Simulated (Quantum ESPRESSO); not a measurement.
# PbS (Galena): converging a phonon run, part 6 of 7

Wanted: convergence of the phonon frequencies of PbS (Galena).

Quantum ESPRESSO 7.5; DFT LDA, scalar-relativistic, plane waves, PseudoDojo norm-conserving pseudopotentials.

So far. Step 53 (Linear response at Γ, conv_thr 1e-12 Ry): The highest optical mode lies at 69.4 cm⁻¹, +0.0 from the run before; 18 response iterations. Step 54 (The series together: conv_thr): The loosest runs are far off; in its optical modes the run next to the reference lies 0.03 cm⁻¹ from it. The relaxed cell has a = 5.846 Å (conventional setting).

The database entry behind the starting cell differs from later determinations by our own check (about 0.1 % short), so it need not match the best structure at ambient conditions.

## 56. Zone-centre response, tr2_ph 1e-10

It starts from a fresh copy of the ground state of step 52.

The input, ph.in:

```
phonons
&inputph
   prefix = 'x'
   outdir = './tmp'
   fildyn = 's.dyn'
   tr2_ph = 1.0d-10
   alpha_mix(1) = 0.4
   nmix_ph = 8
/
0.000000000000 0.000000000000 0.000000000000
```

Run with:

```sh
> OMP_NUM_THREADS=1 mpirun -n 8 ph.x -nk 8 -in ph.in > ph.out
```

What it wrote:

```text
[banners, grids, parts of the stress and lines that vanish by symmetry left out]
[banner, memory and clock lines left out]
Program PHONON v.7.5

[...]
Exchange-correlation= PW
                           (   1   4   0   0   0   0   0)
[...]
kinetic-energy cut-off    =      56.0000  Ry
     charge density cut-off    =     224.0000  Ry
     convergence threshold     =      1.0E-10
[...]
Exchange-correlation= PW
                           (   1   4   0   0   0   0   0)
[...]
q = (   0.0000000   0.0000000   0.0000000 )
     49 Sym.Ops. (with q -> -q+G )
     G cutoff =  692.5806  (  19195 G-vectors)     FFT grid: ( 40, 40, 40)
     number of k points=    72  Gaussian smearing, width (Ry)=  0.0020
[...]
Mode symmetry, O_h (m-3m)  point group:
[...]
Representation #   1 modes #   1   2   3
[...]
End of self-consistent calculation
     Convergence has been achieved
     Representation #   2 modes #   4   5   6
[...]
End of self-consistent calculation
     Convergence has been achieved
[...]
q = (    0.000000000   0.000000000   0.000000000 )
[...]
freq (    1) =      -5.411485 [THz] =    -180.507696 [cm-1]
     freq (    2) =      -5.411485 [THz] =    -180.507696 [cm-1]
     freq (    3) =      -5.411485 [THz] =    -180.507696 [cm-1]
     freq (    4) =      -1.139366 [THz] =     -38.005170 [cm-1]
     freq (    5) =      -1.139366 [THz] =     -38.005170 [cm-1]
     freq (    6) =      -1.139366 [THz] =     -38.005170 [cm-1]
[...]
Mode symmetry, O_h (m-3m)  point group:
     freq (   1-   3) =       -180.5  [cm-1]   --> T_1u G_15  G_4- I
     freq (   4-   6) =        -38.0  [cm-1]   --> T_1u G_15  G_4- I
```

It took 40 s on 8 MPI ranks of Arm Neoverse V2, shared host; 5.3 min of CPU time.

## 57. Zone-centre response, tr2_ph 1e-12

It starts from a fresh copy of the ground state of step 52.

ph.in, as its differences from that of step 56:

```diff
@@ -5,3 +5,3 @@
    fildyn = 's.dyn'
-   tr2_ph = 1.0d-10
+   tr2_ph = 1.0d-12
    alpha_mix(1) = 0.4
```

What it wrote:

```text
[banners, grids, parts of the stress and lines that vanish by symmetry left out]
[banner, memory and clock lines left out]
Program PHONON v.7.5

[...]
Exchange-correlation= PW
                           (   1   4   0   0   0   0   0)
[...]
kinetic-energy cut-off    =      56.0000  Ry
     charge density cut-off    =     224.0000  Ry
     convergence threshold     =      1.0E-12
[...]
Exchange-correlation= PW
                           (   1   4   0   0   0   0   0)
[...]
q = (   0.0000000   0.0000000   0.0000000 )
     49 Sym.Ops. (with q -> -q+G )
     G cutoff =  692.5806  (  19195 G-vectors)     FFT grid: ( 40, 40, 40)
     number of k points=    72  Gaussian smearing, width (Ry)=  0.0020
[...]
Mode symmetry, O_h (m-3m)  point group:
[...]
Representation #   1 modes #   1   2   3
[...]
End of self-consistent calculation
     Convergence has been achieved
     Representation #   2 modes #   4   5   6
[...]
End of self-consistent calculation
     Convergence has been achieved
[...]
q = (    0.000000000   0.000000000   0.000000000 )
[...]
freq (    1) =      -0.621210 [THz] =     -20.721327 [cm-1]
     freq (    2) =      -0.621210 [THz] =     -20.721327 [cm-1]
     freq (    3) =      -0.621210 [THz] =     -20.721327 [cm-1]
     freq (    4) =       1.811539 [THz] =      60.426448 [cm-1]
     freq (    5) =       1.811539 [THz] =      60.426448 [cm-1]
     freq (    6) =       1.811539 [THz] =      60.426448 [cm-1]
[...]
Mode symmetry, O_h (m-3m)  point group:
     freq (   1-   3) =        -20.7  [cm-1]   --> T_1u G_15  G_4- I
     freq (   4-   6) =         60.4  [cm-1]   --> T_1u G_15  G_4- I
```

Run time: 49 s. Hardware: 8 MPI ranks; 6.4 min of CPU time.

## 58. Linear response at Γ, tr2_ph 1e-14

It starts from a fresh copy of the ground state of step 52.

ph.in, as its differences from that of step 57:

```diff
@@ -5,3 +5,3 @@
    fildyn = 's.dyn'
-   tr2_ph = 1.0d-12
+   tr2_ph = 1.0d-14
    alpha_mix(1) = 0.4
```

What it wrote:

```text
[banners, grids, parts of the stress and lines that vanish by symmetry left out]
[banner, memory and clock lines left out]
Program PHONON v.7.5

[...]
Exchange-correlation= PW
                           (   1   4   0   0   0   0   0)
[...]
kinetic-energy cut-off    =      56.0000  Ry
     charge density cut-off    =     224.0000  Ry
     convergence threshold     =      1.0E-14
[...]
Exchange-correlation= PW
                           (   1   4   0   0   0   0   0)
[...]
q = (   0.0000000   0.0000000   0.0000000 )
     49 Sym.Ops. (with q -> -q+G )
     G cutoff =  692.5806  (  19195 G-vectors)     FFT grid: ( 40, 40, 40)
     number of k points=    72  Gaussian smearing, width (Ry)=  0.0020
[...]
Mode symmetry, O_h (m-3m)  point group:
[...]
Representation #   1 modes #   1   2   3
[...]
End of self-consistent calculation
     Convergence has been achieved
     Representation #   2 modes #   4   5   6
[...]
End of self-consistent calculation
     Convergence has been achieved
[...]
q = (    0.000000000   0.000000000   0.000000000 )
[...]
freq (    1) =       0.247536 [THz] =       8.256898 [cm-1]
     freq (    2) =       0.247536 [THz] =       8.256898 [cm-1]
     freq (    3) =       0.247536 [THz] =       8.256898 [cm-1]
     freq (    4) =       2.041936 [THz] =      68.111663 [cm-1]
     freq (    5) =       2.041936 [THz] =      68.111663 [cm-1]
     freq (    6) =       2.041936 [THz] =      68.111663 [cm-1]
[...]
Mode symmetry, O_h (m-3m)  point group:
     freq (   1-   3) =          8.3  [cm-1]   --> T_1u G_15  G_4- I
     freq (   4-   6) =         68.1  [cm-1]   --> T_1u G_15  G_4- I
```

Elapsed: 57 s, on 8 MPI ranks.

## 59. Zone-centre response, tr2_ph 1e-16

It starts from a fresh copy of the ground state of step 52.

ph.in, as its differences from that of step 58:

```diff
@@ -5,3 +5,3 @@
    fildyn = 's.dyn'
-   tr2_ph = 1.0d-14
+   tr2_ph = 1.0d-16
    alpha_mix(1) = 0.4
```

What it wrote:

```text
[banners, grids, parts of the stress and lines that vanish by symmetry left out]
[banner, memory and clock lines left out]
Program PHONON v.7.5

[...]
Exchange-correlation= PW
                           (   1   4   0   0   0   0   0)
[...]
kinetic-energy cut-off    =      56.0000  Ry
     charge density cut-off    =     224.0000  Ry
     convergence threshold     =      1.0E-16
[...]
Exchange-correlation= PW
                           (   1   4   0   0   0   0   0)
[...]
q = (   0.0000000   0.0000000   0.0000000 )
     49 Sym.Ops. (with q -> -q+G )
     G cutoff =  692.5806  (  19195 G-vectors)     FFT grid: ( 40, 40, 40)
     number of k points=    72  Gaussian smearing, width (Ry)=  0.0020
[...]
Mode symmetry, O_h (m-3m)  point group:
[...]
Representation #   1 modes #   1   2   3
[...]
End of self-consistent calculation
     Convergence has been achieved
     Representation #   2 modes #   4   5   6
[...]
End of self-consistent calculation
     Convergence has been achieved
[...]
q = (    0.000000000   0.000000000   0.000000000 )
[...]
freq (    1) =      -0.022894 [THz] =      -0.763665 [cm-1]
     freq (    2) =      -0.022894 [THz] =      -0.763665 [cm-1]
     freq (    3) =      -0.022894 [THz] =      -0.763665 [cm-1]
     freq (    4) =       2.079629 [THz] =      69.368953 [cm-1]
     freq (    5) =       2.079629 [THz] =      69.368953 [cm-1]
     freq (    6) =       2.079629 [THz] =      69.368953 [cm-1]
[...]
Mode symmetry, O_h (m-3m)  point group:
     freq (   1-   3) =         -0.8  [cm-1]   --> T_1u G_15  G_4- I
     freq (   4-   6) =         69.4  [cm-1]   --> T_1u G_15  G_4- I
```

The job ended after 71 s (8 MPI ranks; 9.4 min of CPU time).

The highest optical mode lies at 69.4 cm⁻¹, +1.3 from the run before; 16 response iterations.

## 60. Zone-centre response, tr2_ph 1e-18

It starts from a fresh copy of the ground state of step 52.

ph.in, as its differences from that of step 59:

```diff
@@ -5,3 +5,3 @@
    fildyn = 's.dyn'
-   tr2_ph = 1.0d-16
+   tr2_ph = 1.0d-18
    alpha_mix(1) = 0.4
```

What it wrote:

```text
[banners, grids, parts of the stress and lines that vanish by symmetry left out]
[banner, memory and clock lines left out]
Program PHONON v.7.5

[...]
Exchange-correlation= PW
                           (   1   4   0   0   0   0   0)
[...]
kinetic-energy cut-off    =      56.0000  Ry
     charge density cut-off    =     224.0000  Ry
     convergence threshold     =      1.0E-18
[...]
Exchange-correlation= PW
                           (   1   4   0   0   0   0   0)
[...]
q = (   0.0000000   0.0000000   0.0000000 )
     49 Sym.Ops. (with q -> -q+G )
     G cutoff =  692.5806  (  19195 G-vectors)     FFT grid: ( 40, 40, 40)
     number of k points=    72  Gaussian smearing, width (Ry)=  0.0020
[...]
Mode symmetry, O_h (m-3m)  point group:
[...]
Representation #   1 modes #   1   2   3
[...]
End of self-consistent calculation
     Convergence has been achieved
     Representation #   2 modes #   4   5   6
[...]
End of self-consistent calculation
     Convergence has been achieved
[...]
q = (    0.000000000   0.000000000   0.000000000 )
[...]
freq (    1) =      -0.038277 [THz] =      -1.276771 [cm-1]
     freq (    2) =      -0.038277 [THz] =      -1.276771 [cm-1]
     freq (    3) =      -0.038277 [THz] =      -1.276771 [cm-1]
     freq (    4) =       2.079441 [THz] =      69.362676 [cm-1]
     freq (    5) =       2.079441 [THz] =      69.362676 [cm-1]
     freq (    6) =       2.079441 [THz] =      69.362676 [cm-1]
[...]
Mode symmetry, O_h (m-3m)  point group:
     freq (   1-   3) =         -1.3  [cm-1]   --> T_1u G_15  G_4- I
     freq (   4-   6) =         69.4  [cm-1]   --> T_1u G_15  G_4- I
```

It took 81 s on 8 MPI ranks.

The highest optical mode lies at 69.4 cm⁻¹, -0.0 from the run before; 18 response iterations.

## 61. Linear response at Γ, tr2_ph 1e-20

It starts from a fresh copy of the ground state of step 52.

ph.in, as its differences from that of step 60:

```diff
@@ -5,3 +5,3 @@
    fildyn = 's.dyn'
-   tr2_ph = 1.0d-18
+   tr2_ph = 1.0d-20
    alpha_mix(1) = 0.4
```

What it wrote:

```text
[banners, grids, parts of the stress and lines that vanish by symmetry left out]
[banner, memory and clock lines left out]
Program PHONON v.7.5

[...]
Exchange-correlation= PW
                           (   1   4   0   0   0   0   0)
[...]
kinetic-energy cut-off    =      56.0000  Ry
     charge density cut-off    =     224.0000  Ry
     convergence threshold     =      1.0E-20
[...]
Exchange-correlation= PW
                           (   1   4   0   0   0   0   0)
[...]
q = (   0.0000000   0.0000000   0.0000000 )
     49 Sym.Ops. (with q -> -q+G )
     G cutoff =  692.5806  (  19195 G-vectors)     FFT grid: ( 40, 40, 40)
     number of k points=    72  Gaussian smearing, width (Ry)=  0.0020
[...]
Mode symmetry, O_h (m-3m)  point group:
[...]
Representation #   1 modes #   1   2   3
[...]
End of self-consistent calculation
     Convergence has been achieved
     Representation #   2 modes #   4   5   6
[...]
End of self-consistent calculation
     Convergence has been achieved
[...]
q = (    0.000000000   0.000000000   0.000000000 )
[...]
freq (    1) =      -0.042973 [THz] =      -1.433427 [cm-1]
     freq (    2) =      -0.042973 [THz] =      -1.433427 [cm-1]
     freq (    3) =      -0.042973 [THz] =      -1.433427 [cm-1]
     freq (    4) =       2.079406 [THz] =      69.361515 [cm-1]
     freq (    5) =       2.079406 [THz] =      69.361515 [cm-1]
     freq (    6) =       2.079406 [THz] =      69.361515 [cm-1]
[...]
Mode symmetry, O_h (m-3m)  point group:
     freq (   1-   3) =         -1.4  [cm-1]   --> T_1u G_15  G_4- I
     freq (   4-   6) =         69.4  [cm-1]   --> T_1u G_15  G_4- I
```

The job ended after 95 s (8 MPI ranks; 13 min of CPU time).

The highest optical mode lies at 69.4 cm⁻¹, +0.0 from the run before; 21 response iterations.

## 62. The series together: tr2_ph

No sum rule. Series, by row:

| tr2_ph | mode 1 (cm⁻¹) | mode 2 (cm⁻¹) | mode 3 (cm⁻¹) | mode 4 (cm⁻¹) | mode 5 (cm⁻¹) | mode 6 (cm⁻¹) | pressure (GPa) | CPU time (s) |
| --- | --- | --- | --- | --- | --- | --- | --- | --- |
| 1.00e-8 | -684.9 | -684.9 | -684.9 | -264.5 | -264.5 | -264.5 | -0.01 | 218.9 |
| 1.00e-10 | -180.5 | -180.5 | -180.5 | -38.01 | -38.01 | -38.01 | -0.01 | 365.1 |
| 1.00e-12 | -20.72 | -20.72 | -20.72 | 60.43 | 60.43 | 60.43 | -0.01 | 436.2 |
| 1.00e-14 | 8.26 | 8.26 | 8.26 | 68.11 | 68.11 | 68.11 | -0.01 | 503.5 |
| 1.00e-16 | -0.76 | -0.76 | -0.76 | 69.37 | 69.37 | 69.37 | -0.01 | 615.3 |
| 1.00e-18 | -1.28 | -1.28 | -1.28 | 69.36 | 69.36 | 69.36 | -0.01 | 692.9 |
| 1.00e-20 | -1.43 | -1.43 | -1.43 | 69.36 | 69.36 | 69.36 | -0.01 | 806 |

Shifts of the modes along the series. The frequency less that of the tightest run, optical mode 1 by log10 tr2_ph:

| log10 tr2_ph | frequency less that of the tightest run, optical mode 1 (cm⁻¹) |
| --- | --- |
| -20.00 | 0 |
| -18.00 | 0 |
| -16.00 | 0.01 |
| -14.00 | -1.25 |
| -12.00 | -8.93 |
| -10.00 | -250 |
| -8.00 | -754 |

The loosest runs are far off; in its optical modes the run next to the reference lies 0.00 cm⁻¹ from it.

## 63. Ground state, cheapest settings within 5 cm⁻¹

The input, scf.in:

```
&control
   calculation = 'scf'
   prefix = 'x'
   outdir = './tmp'
   pseudo_dir = './pseudo'
   tprnfor = .true.
   tstress = .true.
/
&system
   ibrav = 2
   celldm(1) = 11.04818726
   nat = 2
   ntyp = 2
   ecutwfc = 36.0
   occupations = 'smearing'
   smearing = 'gaussian'
   degauss = 0.002
/
&electrons
   conv_thr = 1.0d-06
   mixing_beta = 0.7
   electron_maxstep = 100
/
ATOMIC_SPECIES
 Pb    207.2000  Pb.upf
 S      32.0600  S.upf
ATOMIC_POSITIONS crystal
 Pb     0.000000000   0.000000000   0.000000000
 S      0.500000000   0.500000000   0.500000000
K_POINTS automatic
 16 16 16 0 0 0
```

Run with:

```sh
> OMP_NUM_THREADS=1 mpirun -n 8 pw.x -nk 8 -in scf.in > scf.out
```

What it wrote:

```text
[banners, grids, parts of the stress and lines that vanish by symmetry left out]
[banner, memory and clock lines left out]
Program PWSCF v.7.5

[...]
kinetic-energy cutoff     =      36.0000  Ry
     charge density cutoff     =     144.0000  Ry
     scf convergence threshold =      1.0E-06
[...]
Exchange-correlation= SLA  PW   NOGX NOGC
                           (   1   4   0   0   0   0   0)
[...]
48 Sym. Ops., with inversion, found
[...]
number of k points=   145  Gaussian smearing, width (Ry)=  0.0020
[...]
End of self-consistent calculation
[...]
the Fermi energy is     9.1753 ev
!    total energy              =    -162.63645579 Ry
[...]
convergence has been achieved in   6 iterations
[...]
atom    1 type  1   force =     0.00000000   -0.00000000    0.00000000
     atom    2 type  2   force =     0.00000000    0.00000000   -0.00000000
     Total force =     0.000000     Total SCF correction =     0.000000
[...]
total   stress  (Ry/bohr**3)                   (kbar)     P=     -265.72
[...]
XML data file, charge density, pseudopotentials, collected wavefunctions
```

It took 4.1 s on 8 MPI ranks; 32 s of CPU time.

## 64. Linear response at Γ, cheapest settings within 5 cm⁻¹

Errors of single settings can add up, so the cheapest choices are run together.

It starts from a fresh copy of the ground state of step 63.

ph.in, as its differences from that of step 61:

```diff
@@ -5,3 +5,3 @@
    fildyn = 's.dyn'
-   tr2_ph = 1.0d-20
+   tr2_ph = 1.0d-14
    alpha_mix(1) = 0.4
```

Run with:

```sh
> OMP_NUM_THREADS=1 mpirun -n 8 ph.x -nk 8 -in ph.in > ph.out
```

What it wrote:

```text
[banners, grids, parts of the stress and lines that vanish by symmetry left out]
[banner, memory and clock lines left out]
Program PHONON v.7.5

[...]
Exchange-correlation= PW
                           (   1   4   0   0   0   0   0)
[...]
kinetic-energy cut-off    =      36.0000  Ry
     charge density cut-off    =     144.0000  Ry
     convergence threshold     =      1.0E-14
[...]
Exchange-correlation= PW
                           (   1   4   0   0   0   0   0)
[...]
q = (   0.0000000   0.0000000   0.0000000 )
     49 Sym.Ops. (with q -> -q+G )
     G cutoff =  445.2304  (   9841 G-vectors)     FFT grid: ( 30, 30, 30)
     number of k points=   145  Gaussian smearing, width (Ry)=  0.0020
[...]
Mode symmetry, O_h (m-3m)  point group:
[...]
Representation #   1 modes #   1   2   3
[...]
End of self-consistent calculation
     Convergence has been achieved
     Representation #   2 modes #   4   5   6
[...]
End of self-consistent calculation
     Convergence has been achieved
[...]
q = (    0.000000000   0.000000000   0.000000000 )
[...]
freq (    1) =      -0.934850 [THz] =     -31.183256 [cm-1]
     freq (    2) =      -0.934850 [THz] =     -31.183256 [cm-1]
     freq (    3) =      -0.934850 [THz] =     -31.183256 [cm-1]
     freq (    4) =       2.413429 [THz] =      80.503336 [cm-1]
     freq (    5) =       2.413429 [THz] =      80.503336 [cm-1]
     freq (    6) =       2.413429 [THz] =      80.503336 [cm-1]
[...]
Mode symmetry, O_h (m-3m)  point group:
     freq (   1-   3) =        -31.2  [cm-1]   --> T_1u G_15  G_4- I
     freq (   4-   6) =         80.5  [cm-1]   --> T_1u G_15  G_4- I
```

Wall time 55 s (8 MPI ranks).

The highest optical mode lies at 80.5 cm⁻¹.

(Continued in part 7 of 7.)

[Host names and launcher messages were left out of these logs when they were recorded.]

[Logs are printed without paths, hosts, clocks, repeated set-up lines and the standing remarks that a program may print on its own settings, such as how far it seeks lower states.]

[Hosts, paths, dates, database ids (printed as entryN), source tags and the programs' standing remarks are cut or masked in the printed files.]
